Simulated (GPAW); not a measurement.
# Near-edge structure at the Mo L₃ edge of LiMoO2 (R-3m)

How does the Mo L₃ edge of LiMoO2 (R-3m) move when the bonds are compressed or stretched?

Calculated with GPAW 26.7.0; X-ray absorption from dipole matrix elements to empty bands, plane-wave PAW LDA.

## 1. The starting structure

The structure is trigonal, space group R-3m (No. 166). The conventional cell has a = 2.769 Å, b = 2.769 Å, c = 16.050 Å, α = 90.00°, β = 90.00°, γ = 120.00°. Nearest to Mo lie 6 O at 2.12 Å. O has 3 Li at 2.05 Å and 3 Mo at 2.12 Å nearest. Nearest to Li lie 6 O at 2.05 Å. Farther neighbours and most contacts between anions are not listed.

As a file:

```cif
data_structure
_symmetry_space_group_name_H-M 'P 1'
_symmetry_Int_Tables_number 1
_cell_length_a 5.5836
_cell_length_b 5.5836
_cell_length_c 5.5836
_cell_angle_alpha 28.716
_cell_angle_beta 28.716
_cell_angle_gamma 28.716
_cell_volume 35.53
loop_
_atom_site_label
_atom_site_type_symbol
_atom_site_fract_x
_atom_site_fract_y
_atom_site_fract_z
_atom_site_occupancy
Mo1 Mo 0.00000 0.00000 0.00000 1
O2 O 0.75361 0.75361 0.75361 1
O3 O 0.24639 0.24639 0.24639 1
Li4 Li 0.50000 0.50000 0.50000 1
```

## 2. The field without a hole

The ground state comes first: it tells whether the system has a gap, which decides how the excited electron is treated.

scf.py

```python
import numpy as np
from ase import Atoms
from ase.parallel import parprint, paropen
from gpaw import GPAW, PW, FermiDirac, Mixer, MixerDif, setup_paths
from gpaw.test import gen
setup_paths.insert(0, '.')
gen('Mo', name='nch2p', xcname='LDA', corehole=(2, 1, 0), write_xml=True)
from gpaw.mpi import world
world.barrier()

atoms = Atoms('MoO2Li',
    cell=[[1.38463508, 0.79941944, 5.34983415],
     [-1.38463508, 0.79941944, 5.34983415],
     [0, -1.59883887, 5.34983415]],
    scaled_positions=[[0, 0, 0],
     [0.75360679, 0.75360679, 0.75360679],
     [0.24639321, 0.24639321, 0.24639321],
     [0.5, 0.5, 0.5]],
    pbc=True)
atoms.calc = calc = GPAW(legacy_gpaw=True, mode=PW(500), xc='LDA', setups={0: 'nch2p'},
    kpts={'size': (10, 10, 10), 'gamma': True}, occupations=FermiDirac(0.05),
    charge=0, mixer=Mixer(0.1, 5, 50), maxiter=150,
    convergence={'density': 0.0001}, txt='scf.txt')
energy = atoms.get_potential_energy() + calc.get_reference_energy()
ef = calc.get_fermi_level()
out = dict(energy=energy, fermi=ef, forces=atoms.get_forces().tolist())
parprint(f'all-electron energy {energy:.4f} eV, Fermi level {ef:.4f} eV')
ev = np.array([[calc.get_eigenvalues(k, s) for k in range(len(calc.get_ibz_k_points()))] for s in range(calc.get_number_of_spins())])
out['homo'], out['lumo'], out['counts'] = ev[ev < ef].max(), ev[ev > ef].min(), sorted(set((ev < ef).sum((0, 2)).tolist()))
out['filled'] = (ev[:, 0] < ef).sum(1).tolist()
import json
with paropen('out.json', 'w') as f:
    json.dump(out, f)
```

Run with:

```console
OMP_NUM_THREADS=1 mpirun -n 2 gpaw python scf.py
```

Numbers of over 12 decimals in the logs are rounded to 6 here.

Output:

```text
Input parameters:
  convergence: {density: 0.0001}
  kpts: {gamma: True,
         size: (10, 10, 10)}
  maxiter: 150
  mixer: {backend: pulay,
          beta: 0.1,
          method: separate,
          nmaxold: 5,
          weight: 50}
  mode: {ecut: 500.0,
         name: pw}
  occupations: {fixmagmom: False,
                name: fermi-dirac,
                width: 0.05}
  setups: {0: nch2p}

Initialize ...

[... PAW data sets ...]

Reference energy: -114275.237970  # eV

Spin-paired calculation

[... convergence settings ...]
Symmetries present (total): 4
  [... symmetry matrices ...]

1000 k-points: 10 x 10 x 10 Monkhorst-Pack grid + [1/20,1/20,1/20]
282 k-points in the irreducible part of the Brillouin zone
       k-points in crystal coordinates                weights
   0:     0.00000000    0.00000000    0.00000000          1/1000
   1:     0.00000000    0.00000000    0.10000000          2/1000
   2:     0.00000000    0.00000000    0.20000000          2/1000
   3:     0.00000000    0.00000000    0.30000000          2/1000
   4:     0.00000000    0.00000000    0.40000000          2/1000
   5:     0.00000000    0.00000000    0.50000000          1/1000
   6:     0.10000000   -0.10000000    0.00000000          2/1000
   7:     0.10000000   -0.10000000    0.10000000          4/1000
   8:     0.10000000   -0.10000000    0.20000000          4/1000
   9:     0.10000000   -0.10000000    0.30000000          4/1000
          ...
 281:     0.50000000    0.50000000    0.50000000          1/1000

Wave functions: Plane wave expansion
  Cutoff energy: 500.000 eV
  Number of coefficients (min, max): 872, 913
  Pulay-stress correction: 0.000000 eV/Ang^3 (de/decut=0.000000)
  Using FFTW library
  Wavefunction extrapolation:
    Improved wavefunction reuse through dual PAW basis

Occupation numbers: Fermi-Dirac:
  width: 0.0500  # eV

Eigensolver
   Davidson(niter=2)

Densities:
  Coarse grid: 30*30*30 grid
  Fine grid: 60*60*60 grid
  Total Charge: 0.000000

Density mixing:
  Method: separate
  Backend: pulay
  Linear mixing parameter: 0.1
  old densities: 5
  Width of damping distribution: 1.1
  Damping of long wavelength oscillations: 50

[... Hamiltonian set-up ...]
Number of atoms: 4
Number of atomic orbitals: 25
Number of bands in calculation: 21
Number of valence electrons: 27
Bands to converge: occupied

... initialized

Initializing position-dependent things.

Density initialized from atomic densities
Creating initial wave functions:
  21 bands from LCAO basis set

       O

       Li

       O

       Mo

Atomic positions and initial magnetic moments

Positions:
   0 Mo     0.000000    0.000000    0.000000    ( 0.0000,  0.0000,  0.0000)
   1 O     -0.000000    0.000000   12.095014    ( 0.0000,  0.0000,  0.0000)
   2 O      0.000000    0.000000    3.954488    ( 0.0000,  0.0000,  0.0000)
   3 Li     0.000000    0.000000    8.024751    ( 0.0000,  0.0000,  0.0000)

Unit cell:
           periodic     x           y           z      points  spacing
  1. axis:    yes    1.384635    0.799419    5.349834    30     0.0791
  2. axis:    yes   -1.384635    0.799419    5.349834    30     0.0791
  3. axis:    yes    0.000000   -1.598839    5.349834    30     0.0791

  Lengths:   5.583638   5.583638   5.583638
  Angles:   28.716119  28.716119  28.716119

Effective grid spacing dv^(1/3) = 0.1096

iter:   1   -38.652777
iter:   2   -35.722809   -0.89  -1.01
iter:   3   -33.749051   -0.48  -1.15
iter:   4   -33.843429   -2.03  -1.47
iter:   5   -33.639294   -1.47  -1.44
iter:   6   -33.623907   -3.14  -2.14
iter:   7   -33.607341   -2.62  -2.28
iter:   8   -33.605508   -4.13  -2.80
iter:   9   -33.605543c  -5.39  -3.20
iter:  10   -33.605496c  -5.35  -3.38
iter:  11   -33.605497c  -6.66  -4.14c
iter:  12   -33.605496c  -7.83c -4.20c

Converged after 12 iterations.

Dipole moment: (-0.000000, 0.000000, -0.000000) |e|*Ang

Energy contributions relative to reference atoms: (reference = -114275.237970)

Kinetic:         +2.185102
Potential:       -6.965767
External:        +0.000000
XC:             -28.474591
Entropy (-ST):   -0.011177
Local:           -0.344653
SIC:             +0.000000
--------------------------
Free energy:    -33.611085
Extrapolated:   -33.605496

Showing only first 2 kpts
 Kpt  Band  Eigenvalues  Occupancy
  0    11      6.65421    2.00000
  0    12      7.71924    2.00000
  0    13      9.00871    1.99999
  0    14      9.00906    1.99999

  1    11      6.42881    2.00000
  1    12      7.84553    2.00000
  1    13      8.90574    2.00000
  1    14      9.28864    1.99853

Fermi level: 9.64927

No gap
No difference between direct/indirect transitions

Forces in eV/Ang:
  0 Mo    0.00000    0.00000    0.00000
  1 O     0.00000    0.00003   -0.75591
  2 O     0.00000   -0.00003    0.75591
  3 Li    0.00000    0.00000    0.00000
Scalar-relativistic atomic LDA calculation for Mo (Molybdenum, Z=42)
Core hole in 2p state (2p occupation: 6.0)
750 radial gridpoints.
|------------------------------------------------|
|------------------------------------------------|
[... the atom generator's iteration count ...]

Energy contributions:
-------------------------
Kinetic:    +4165.433536
XC:          -119.190488
Potential:  -8089.396636
-------------------------
Total:      -4043.153588

state      eigenvalue         ekin         rmax
-----------------------------------------------
1s^2.0 :  -726.903549   921.819729        0.023
2s^2.0 :  -102.713558   186.491318        0.130
2p^6.0 :   -91.946581   179.776363        0.104
3s^2.0 :   -17.462235    49.159395        0.384
3p^6.0 :   -13.925054    45.538697        0.377
3d^10.0:    -8.133190    40.156221        0.322
4s^2.0 :    -2.366080    11.169755        0.987
4p^6.0 :    -1.418343     8.974676        1.069
4d^5.0 :    -0.144545     3.941302        1.389
5s^1.0 :    -0.158732     1.146001        2.925
5p^0.0 :    -0.042684     0.511028        4.040
-----------------------------------------------
(units: Bohr and Hartree)

Generating PAW setup
Kinetic energy of the core from tauc = 4148.175022423094
Cutoffs:
rc(s)=2.340
rc(p)=2.450
rc(d)=2.450
rc(vbar)=2.340
rc(comp)=2.270
rc(nct)=2.450

Kinetic energy of the core states: 4068.393457
Charge: 0.0
Core electrons: 28.0
Valence electrons: 14.0
Pseudo-core charge: 0.000408
Shape function alpha=1.941
Pseudo-electron charge 7.312429
state    eigenvalue         norm
--------------------------------
4s(2) :    -2.366080     0.495578
5s(1) :    -0.158732     0.977403
4p(6) :    -1.418343     0.336432
5p(0) :    -0.042684     0.983393
4d(5) :    -0.144545     0.664974
*d    :     0.855455
--------------------------------

Diagonalizing with gridspacing h=0.050

state   all-electron     PAW
-------------------------------
4s:      -2.366080    -2.366752
4p:      -1.418343    -1.419647
4d:      -0.144545    -0.146057
*f:                    0.066505
-------------------------------
all-electron energy -114308.8435 eV, Fermi level 9.6493 eV
```

Wall time 2 min (2 MPI ranks of Arm Neoverse V2, shared host); peak memory 0.3 GiB; 4 min of CPU time.

The mesh shows no gap, so the system is treated as a metal and the core electron is put at the Fermi level (neutral cell).

## 3. Supercell without a hole, the energy reference

The photon energy needs a difference of total energies, so the cell and mesh of the coming hole run are first run without a hole.

Changes to scf.py since step 2:

```diff
@@ -10,13 +10,25 @@
 
-atoms = Atoms('MoO2Li',
-    cell=[[1.38463508, 0.79941944, 5.34983415],
-     [-1.38463508, 0.79941944, 5.34983415],
-     [0, -1.59883887, 5.34983415]],
+atoms = Atoms('Mo4O8Li4',
+    cell=[[5.53854032, 0, 0],
+     [2.76927016, -4.79651661, 0],
+     [2.76927016, 1.59883887, -5.34983415]],
     scaled_positions=[[0, 0, 0],
-     [0.75360679, 0.75360679, 0.75360679],
-     [0.24639321, 0.24639321, 0.24639321],
-     [0.5, 0.5, 0.5]],
+     [0, 0.5, 0],
+     [0.5, 0, 0],
+     [0.5, 0.5, 0],
+     [0.50721358, 0.24639321, 0.73917963],
+     [0.50721358, 0.74639321, 0.73917963],
+     [0.00721358, 0.24639321, 0.73917963],
+     [0.00721358, 0.74639321, 0.73917963],
+     [0.49278642, 0.75360679, 0.26082037],
+     [0.49278642, 0.25360679, 0.26082037],
+     [0.99278642, 0.75360679, 0.26082037],
+     [0.99278642, 0.25360679, 0.26082037],
+     [0, 0.5, 0.5],
+     [0, 0, 0.5],
+     [0.5, 0.5, 0.5],
+     [0.5, 0, 0.5]],
     pbc=True)
 atoms.calc = calc = GPAW(legacy_gpaw=True, mode=PW(500), xc='LDA', setups={0: 'nch2p'},
-    kpts={'size': (10, 10, 10), 'gamma': True}, occupations=FermiDirac(0.05),
+    kpts={'size': (5, 5, 5), 'gamma': True}, occupations=FermiDirac(0.1),
     charge=0, mixer=Mixer(0.1, 5, 50), maxiter=150,
```

Output:

```text
Input parameters:
  convergence: {density: 0.0001}
  kpts: {gamma: True,
         size: (5, 5, 5)}
  maxiter: 150
  mixer: {backend: pulay,
          beta: 0.1,
          method: separate,
          nmaxold: 5,
          weight: 50}
  mode: {ecut: 500.0,
         name: pw}
  occupations: {fixmagmom: False,
                name: fermi-dirac,
                width: 0.1}
  setups: {0: nch2p}

Initialize ...

[...]
<dir> UserWarning: Initial realspace grid (30,30,35) inconsistent with symmetries.
  warnings.warn(
<dir> UserWarning: Using symmetrized grid: (35,35,35).

  warnings.warn('Using symmetrized grid: ({},{},{}).\n'.format(*N_c))
<dir> UserWarning: Initial realspace grid (30,30,35) inconsistent with symmetries.
  warnings.warn(
<dir> UserWarning: Using symmetrized grid: (35,35,35).

  warnings.warn('Using symmetrized grid: ({},{},{}).\n'.format(*N_c))
all-electron energy -457235.3799 eV, Fermi level 9.6147 eV
[key lines of the parts left out:]
Converged after 18 iterations.
Dipole moment: (-0.000000, 0.000000, 0.000000) |e|*Ang
Free energy:   -134.497776
Fermi level: 9.61472
```

Wall time 3.5 min (2 MPI ranks); peak memory 0.44 GiB; 6.9 min of CPU time.

Reference energy: -457235.380 eV with the cores included.

[end of part 1 of 3]

[Banner, clock and machine lines of the logs are left out without a mark of their own.]

[Logs are printed without paths, hosts, clocks, repeated set-up lines and the standing remarks that a program may print on its own settings, such as how far it seeks lower states.]

[Hosts, paths, dates, database ids (printed as entryN), source tags and the programs' standing remarks are cut or masked in the printed files.]

[Lists of maxima count a maximum above −3 eV only where it reaches 4 % of the highest in the window and stands out from its surroundings by 2 % of it (1.5 % where it reaches 55 %); shoulders and weaker maxima are passed over, and of the rest the first, up to two pre-edge ones and the few strongest are named.]
